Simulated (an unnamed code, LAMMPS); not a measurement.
## Glassy 94B2O3-6CaO (mol %) (77 atoms): a reference run and its variants

Density of this cell: 2.08 g/cm³. The cell holds 77 atoms: 30 B, 1 Ca and 46 O. Cell: a = 9.577 Å, b = 9.577 Å, c = 9.577 Å, α = 90.0°, β = 90.0°, γ = 90.0°. 77 atoms (30 B, 1 Ca, 46 O) placed at random at 1.98 g/cm³, melted at 3000 K for 20 ps at fixed volume with the Buckingham and Coulomb pair potential of Guillot and Sator (Geochim. Cosmochim. Acta 71, 1249 (2007)) with the boron terms of Wang et al. (J. Non-Cryst. Solids 498, 294 (2018)). Quenched from 3000 K to 300 K at 20 K/ps and fixed volume, held 10 ps at zero pressure.

Geometry: as built.

Reference run: Kohn-Sham DFT, PBE, PAW (set soft_2), plane waves (unnamed code), cutoff 420 eV, Γ point, fixed occupations.

```
r.m.s. force component                           : 1.006 eV/Å
pressure                                         : -8.813 GPa
gap (highest filled to lowest empty level) : 4.052 eV
SCF cycles                                       : 9
time                                             : 9.2 s on 4 threads of Intel Xeon Platinum 8259CL at 2.50GHz (Skylake/Cascade Lake), shared host
```

Variants, in no order:
A. k-mesh 2×2×2
B. hamiltonian.pseudopotentials.accuracy = "standard" and hamiltonian.pseudopotentials.kind = "nc"
C. functional HSE06
D. cutoff 200 eV
E. functional revPBE

Q: Order the variants from the smallest to the largest r.m.s. change of the forces.

A, B, E, C, D.

```tsv
variant	Δ force, r.m.s. (meV/Å)	share of r.m.s. force (%)
A. k-mesh 2×2×2	6.97	0.692
B. hamiltonian.pseudopotentials.accuracy = "standard" and hamiltonian.pseudopotentials.kind = "nc"	20.1	2.00
E. functional revPBE	42.5	4.22
C. functional HSE06	136	13.5
D. cutoff 200 eV	279	27.7
```

[Logs are printed without paths, hosts, clocks, repeated set-up lines and the standing remarks that a program may print on its own settings, such as how far it seeks lower states.]

[Hosts, paths, dates, database ids (printed as entryN), source tags and the programs' standing remarks are cut or masked in the printed files.]
